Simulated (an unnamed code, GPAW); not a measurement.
## ScOF: muon and muonium states

Aim: the sites at which an implanted muon comes to rest in ScOF, and what a muon-spin experiment would see there. The muon is a hydrogen atom in the runs.

Calculated with the unnamed code; DFT, PBE, plane-wave PAW, PAW set soft_1, spin-polarised where the cell is neutral, scalar-relativistic.

## 1. Starting point

The cell holds 25 atoms: 8 Sc, 8 F, 8 O and 1 H. Cell: a = 5.167 Å, b = 5.248 Å, c = 10.294 Å, α = 90.0°, β = 90.0°, γ = 80.3°. It derives from ScOF. Nearest the centre at fractional (0.124, 0.463, 0.003): H25 at 0.00 Å, O22 at 1.94 Å, O20 at 1.98 Å, O23 at 2.04 Å, Sc4 at 2.09 Å, F11 at 2.17 Å, O17 at 2.23 Å, F16 at 2.55 Å. The cell carries charge +1.

## 2. Start at (0.124, 0.463, 0.003), cell charge +1

The muon is put into a void, 1.94 Å from the nearest atom. The cell has one electron fewer, as for a bare positive muon.

File input.yaml:

```yaml
crystal:
  lattice:
    - [-5.167, 0.0, 0.0]
    - [-0.88423226, 0.0, 5.17297181]
    - [0.0, 10.294, 0.0]
  atoms:
    - { symbol: Sc, position: [0.69215, 0.71255, 0.23673] }
    - { symbol: Sc, position: [0.69215, 0.71255, 0.73673] }
    - { symbol: Sc, position: [0.30785, 0.78745, 0.48673] }
    - { symbol: Sc, position: [0.30785, 0.78745, 0.98673] }
    - { symbol: Sc, position: [0.30785, 0.28745, 0.26327] }
    - { symbol: Sc, position: [0.30785, 0.28745, 0.76327] }
    - { symbol: Sc, position: [0.69215, 0.21255, 0.01327] }
    - { symbol: Sc, position: [0.69215, 0.21255, 0.51327] }
    - { symbol: F, position: [0.54403, 0.98786, 0.37345] }
    - { symbol: F, position: [0.54403, 0.98786, 0.87345] }
    - { symbol: F, position: [0.45597, 0.51214, 0.12345] }
    - { symbol: F, position: [0.45597, 0.51214, 0.62345] }
    - { symbol: F, position: [0.45597, 0.01214, 0.12655] }
    - { symbol: F, position: [0.45597, 0.01214, 0.62655] }
    - { symbol: F, position: [0.54403, 0.48786, 0.37655] }
    - { symbol: F, position: [0.54403, 0.48786, 0.87655] }
    - { symbol: O, position: [0.94378, 0.84253, 0.08776] }
    - { symbol: O, position: [0.94378, 0.84253, 0.58776] }
    - { symbol: O, position: [0.05622, 0.65747, 0.33776] }
    - { symbol: O, position: [0.05622, 0.65747, 0.83776] }
    - { symbol: O, position: [0.05622, 0.15747, 0.41224] }
    - { symbol: O, position: [0.05622, 0.15747, 0.91224] }
    - { symbol: O, position: [0.94378, 0.34253, 0.16224] }
    - { symbol: O, position: [0.94378, 0.34253, 0.66224] }
    - { symbol: H, position: [0.12431, 0.4628, 0.00291] }
total_charge: 1
kpoints:
  mp_grid: { grid: [2, 2, 1] }
scf:
  lower_state_search: "off"
  occupations: { method: fermi_dirac, width: 0.02 }
hamiltonian:
  xc: pbe
  pseudopotentials: { kind: paw, paw: { folder: soft_1 } }
output:
  forces: true
# [... lines on directions and stored grids left out ...]
relax:
  f_tol: 0.03
  max_steps: 35
```

Command:

```bash
dft run input.yaml --threads 4 --pin off --max-ram 8192MiB --backend cpu --events-out ev --progress --plain --runs-dir out
```

Numbers of over 12 decimals in the logs are rounded to 6 here.

The log of the run:

```text
Engine: dft, aarch64-unknown-linux-gnu
Pseudopotentials: kind: paw
Pseudopotential: Sc, paw, valence charge 11, recommended cutoff 420 eV (normal), soft_1/Sc.paw
Pseudopotential: F, paw, valence charge 7, recommended cutoff 420 eV (normal), soft_1/F.paw
Pseudopotential: O, paw, valence charge 6, recommended cutoff 420 eV (normal), soft_1/O.paw
Pseudopotential: H, paw, valence charge 1, recommended cutoff 420 eV (normal), soft_1/H.paw
Functional definition: PBE
  parameter kappa = 0.804
  parameter beta = 0.066725
  exchange = pbe_x(kappa = kappa, mu = beta*pi^2/3)
  correlation = pbe_c(beta = beta)
Crystal: 25 atoms, lattice volume = 275.146 Å³
Basis set: ecut = 420 eV, 5395 PW (Γ), exchange–correlation on 72×72×144 points (8 copies of the dense FFT grid, shifted against one another)
Bands: 121, of which v1, the nominal top of the filled ones, is band 96 counted from 1 (95 counted from 0)
Symmetry: 1 space group operations
Space group: P1 (ITA 1), of the structure as read, at distance tolerance 6.5e-5 Å
k-points: 4
Non-local potential: Sc, projectors of the file, l = 0: 3, l = 1: 2, l = 2: 3, l = 3: 1
Non-local potential: F, projectors of the file, l = 0: 2, l = 1: 2, l = 2: 1
Non-local potential: O, projectors of the file, l = 0: 2, l = 1: 2, l = 2: 1
Non-local potential: H, projectors of the file, l = 0: 2, l = 1: 1
PAW form: soft (Blöchl's): semilocal exchange-correlation on the pseudo side does not see the compensation charge
PAW one-centre angular grid: Sc, 590 points (default); XC on 64 Gauss nodes
PAW one-centre angular grid: F, 110 points (default); XC on 64 Gauss nodes
PAW one-centre angular grid: O, 110 points (default); XC on 64 Gauss nodes
PAW one-centre angular grid: H, 110 points (default); XC on 64 Gauss nodes
Initial density: superposition of atomic densities (chi_scale 0.1, normalization cell, long waves kept (reshape's long-wave potential 0.12 eV rms))
Initial wavefunctions: pseudopotential atomic-orbital guess
Functional: x = pbe(κ = 0.804, μ = 0.219515), c = pbe(β = 0.066725)
SCF iter   1: F=—  HF=-28172.653575 eV  |F-HF|=—  |Δ(HF+E_count)|=         —  Δρ=1.77e-1  dr2=1.09e2  ethr=3.10e-3  ⟨swp⟩=4.5  Hψ=1599  notcnv=0  defer=14
preconditioner: auto → Resta (q_TF=auto, 2.569 Å⁻¹)  ε∞=4.3  [insulator: Δε(μ)=1.900 eV  Ē_g=16.264 eV  σ=0.020 eV  W_gap=1.00  n_scr=76 (ndim 8)  ℏωp=29.7 eV  f_vac=0.000  D(μ)=0.00/eV (n_scr^D=0)  ε∞_Penn≈4.3]
SCF iter   2: F=—  HF=-28152.178334 eV  |F-HF|=—  |Δ(HF+E_count)|=    2.05e1  Δρ=4.98e-2  dr2=1.43e1  ethr=3.10e-3  ⟨swp⟩=3.8  Hψ=1035  notcnv=0  defer=78
SCF iter   3: F=—  HF=-28148.414356 eV  |F-HF|=—  |Δ(HF+E_count)|=    3.76e0  Δρ=2.65e-2  dr2=4.08e0  ethr=3.10e-3  ⟨swp⟩=4.8  Hψ=1005  notcnv=0  defer=71
[...]
NSCF: frozen V_eff on 4 k-points
[...]
SCF converged after 7 iterations
Free energy (F): -28163.169657 eV
Harris-Foulkes:  -28163.169657 eV  (|F-HF|=3.14e-9)
Internal energy: -28163.169657 eV  (E = F + TS)
E sigma→0 (E₀):  -28163.169657 eV
Fermi energy:    9.835758 eV
[...]
--- Forces (eV/Å), atoms counted from 1 ---
  atom   1  Sc     0.00000616    -0.00890481    -0.00505737
  atom   2  Sc    -0.00411130     0.01851608    -0.00111941
  atom   3  Sc     0.00014180     0.00272127     0.00179399
  atom   4  Sc     0.01767720    -0.00435840     0.00328613
  atom   5  Sc     0.00929337    -0.01170700    -0.00234170
  atom   6  Sc    -0.00308002     0.01646628     0.00265785
  atom   7  Sc    -0.00458353    -0.01343316     0.00047165
  atom   8  Sc    -0.00216200    -0.00146527    -0.00087589
[...]
atom  22  O      0.00450205    -0.00086662    -0.00834270
  atom  23  O     -0.00336092     0.01196456     0.00808545
  atom  24  O      0.01063523    -0.00637506     0.00265456
  atom  25  H     -0.00656934     0.00601266     0.00930431
  max |Σ_I F_I| component: 2.64e-5 eV/Å
--- Band table (eV) ---
  k-point 0: bands = [... 92 lower, 7.0509, 7.1802, 7.2027, 7.7777, 12.2022, 12.2893, 12.4460, 12.5000, ... 21 higher]
  k-point 1: bands = [... 92 lower, 6.9451, 6.9826, 7.2685, 7.5149, 12.0840, 12.1956, 12.2317, 12.4046, ... 21 higher]
  k-point 2: bands = [... 92 lower, 7.0685, 7.2219, 7.2812, 7.7550, 11.9791, 12.2170, 12.3007, 12.3847, ... 21 higher]
  k-point 3: bands = [... 92 lower, 6.9488, 7.0024, 7.3196, 7.5829, 11.8884, 12.1628, 12.2110, 12.2492, ... 21 higher]
--- Relaxed structure (15 steps of the walk, 13 accepted, 0 SCFs on fresh bases) ---
  F+E_penalty+E_count = -28163.16965703 eV   max|allowed force component| = 1.852e-2 eV/Å
  atoms:
    - { symbol: Sc, position: [0.763645, 0.700631, 0.227891] }
    - { symbol: Sc, position: [0.755373, 0.709857, 0.726372] }
    - { symbol: Sc, position: [0.243328, 0.808777, 0.476345] }
    - { symbol: Sc, position: [0.246017, 0.800417, 0.976995] }
    - { symbol: Sc, position: [0.246692, 0.304945, 0.279337] }
    - { symbol: Sc, position: [0.248566, 0.322513, 0.761434] }
    - { symbol: Sc, position: [0.728451, 0.198253, 0.027667] }
    - { symbol: Sc, position: [0.757242, 0.203196, 0.523786] }
    - { symbol: F, position: [0.563027, 0.983697, 0.365579] }
    - { symbol: F, position: [0.552395, 0.985259, 0.868648] }
    - { symbol: F, position: [0.427232, 0.514243, 0.113932] }
    - { symbol: F, position: [0.438655, 0.529070, 0.616503] }
    - { symbol: F, position: [0.430486, 0.022723, 0.130506] }
    - { symbol: F, position: [0.438307, 0.030480, 0.631546] }
    - { symbol: F, position: [0.568101, 0.479217, 0.378801] }
    - { symbol: F, position: [0.561091, 0.481261, 0.883295] }
    - { symbol: O, position: [0.904799, 0.837998, 0.066175] }
    - { symbol: O, position: [0.905783, 0.832849, 0.568354] }
    - { symbol: O, position: [0.097010, 0.676218, 0.317998] }
    - { symbol: O, position: [0.097668, 0.691068, 0.817083] }
    - { symbol: O, position: [0.092990, 0.179182, 0.433280] }
    - { symbol: O, position: [0.097262, 0.204537, 0.937902] }
    - { symbol: O, position: [0.916589, 0.335344, 0.171634] }
    - { symbol: O, position: [0.905951, 0.334351, 0.685426] }
    - { symbol: H, position: [0.137649, 0.296713, 0.016422] }
```

Run time: 40 s. Hardware: 4 threads of Arm Neoverse V1, shared host; peak memory 0.97 GiB.

The steps of the relaxation:

| step | energy less that of the first step (eV) | largest force component (eV/Å) |
| --- | --- | --- |
| 1 | 0.0000 | 8.3270 |
| 2 | -10.4472 | 4.1826 |
| 3 | -13.5702 | 2.0435 |
| 4 | -14.5000 | 3.0963 |
| 5 | -15.2931 | 2.4398 |
| 6 | -14.8503 | 9.9697 |
| 7 | -15.5590 | 1.3854 |
| 8 | -15.6731 | 0.6775 |
| 9 | -15.8150 | 0.5483 |
| 10 | -15.9136 | 0.3799 |
| 11 | -15.9196 | 0.4638 |
| 12 | -15.9372 | 0.1721 |
| 13 | -15.9400 | 0.0525 |
| 14 | -15.9383 | 0.1470 |
| 15 | -15.9406 | 0.0185 |

Relaxation steps 6, 14 were tried and not accepted.

The atoms that moved most (Å):

| atom | dx | dy | dz | length |
| --- | --- | --- | --- | --- |
| H25 | 0.078 | 0.139 | -0.859 | 0.874 |
| O22 | -0.254 | 0.264 | 0.243 | 0.440 |
| Sc1 | -0.359 | -0.091 | -0.062 | 0.375 |
| O20 | -0.244 | -0.213 | 0.174 | 0.367 |
| Sc5 | 0.301 | 0.165 | 0.090 | 0.355 |
| Sc3 | 0.315 | -0.107 | 0.110 | 0.350 |
| Sc8 | -0.328 | 0.108 | -0.048 | 0.349 |
| Sc2 | -0.324 | -0.107 | -0.014 | 0.342 |

Final coordinates:

```cif
data_structure
_symmetry_space_group_name_H-M 'P 1'
_symmetry_Int_Tables_number 1
_cell_length_a 5.1670
_cell_length_b 5.2480
_cell_length_c 10.2940
_cell_angle_alpha 90.000
_cell_angle_beta 90.000
_cell_angle_gamma 80.300
_cell_volume 275.15
loop_
_atom_site_label
_atom_site_type_symbol
_atom_site_fract_x
_atom_site_fract_y
_atom_site_fract_z
_atom_site_occupancy
Sc1 Sc 0.76365 0.70063 0.22789 1
Sc2 Sc 0.75537 0.70986 0.72637 1
Sc3 Sc 0.24333 0.80878 0.47635 1
Sc4 Sc 0.24602 0.80042 0.97699 1
Sc5 Sc 0.24669 0.30494 0.27934 1
Sc6 Sc 0.24857 0.32251 0.76143 1
Sc7 Sc 0.72845 0.19825 0.02767 1
Sc8 Sc 0.75724 0.20320 0.52379 1
F9 F 0.56303 0.98370 0.36558 1
F10 F 0.55240 0.98526 0.86865 1
F11 F 0.42723 0.51424 0.11393 1
F12 F 0.43866 0.52907 0.61650 1
F13 F 0.43049 0.02272 0.13051 1
F14 F 0.43831 0.03048 0.63155 1
F15 F 0.56810 0.47922 0.37880 1
F16 F 0.56109 0.48126 0.88329 1
O17 O 0.90480 0.83800 0.06617 1
O18 O 0.90578 0.83285 0.56835 1
O19 O 0.09701 0.67622 0.31800 1
O20 O 0.09767 0.69107 0.81708 1
O21 O 0.09299 0.17918 0.43328 1
O22 O 0.09726 0.20454 0.93790 1
O23 O 0.91659 0.33534 0.17163 1
O24 O 0.90595 0.33435 0.68543 1
H25 H 0.13765 0.29671 0.01642 1
```

Nearest to the muon at the end: O 0.98 Å, O 1.95 Å, F 2.24 Å, Sc 2.26 Å, F 2.26 Å, Sc 2.60 Å. The second moment of the nuclear dipoles gives a zero-field width Δ of 0.366 μs⁻¹.

With ¹⁹F at 2.24 Å and ¹⁹F at 2.26 Å as the nearest spin-1/2 nuclei, the zero-field signal is simulated from their dipoles alone.

Zero field, powder, muon with the nuclei of the cluster table alone, static positions. Table of muon polarisation, P(t) by time:

| time (μs) | muon polarisation, P(t) |
| --- | --- |
| 0.0 | 1 |
| 0.5 | 0.990 |
| 1.0 | 0.961 |
| 1.5 | 0.914 |
| 2.0 | 0.851 |
| 2.5 | 0.774 |
| 3.0 | 0.688 |
| 3.5 | 0.594 |
| 4.0 | 0.497 |
| 4.5 | 0.402 |
| 5.0 | 0.311 |
| 5.5 | 0.228 |
| 6.0 | 0.157 |
| 6.5 | 0.0995 |
| 7.0 | 0.0576 |
| 7.5 | 0.0323 |
| 8.0 | 0.0241 |
| 8.5 | 0.0324 |
| 9.0 | 0.0561 |
| 9.5 | 0.0931 |
| 10.0 | 0.141 |
| 10.5 | 0.197 |
| 11.0 | 0.257 |
| 11.5 | 0.318 |
| 12.0 | 0.377 |
| 12.5 | 0.429 |
| 13.0 | 0.473 |
| 13.5 | 0.505 |
| 14.0 | 0.524 |
| 14.5 | 0.528 |
| 15.0 | 0.517 |

The relaxation ends 638 meV an atom lower, with a largest force component of 0.019 eV/Å.

(Continued in part 2 of 3.)

[Logs are printed without paths, hosts, clocks, repeated set-up lines and the standing remarks that a program may print on its own settings, such as how far it seeks lower states.]

[Hosts, paths, dates, database ids (printed as entryN), source tags and the programs' standing remarks are cut or masked in the printed files.]
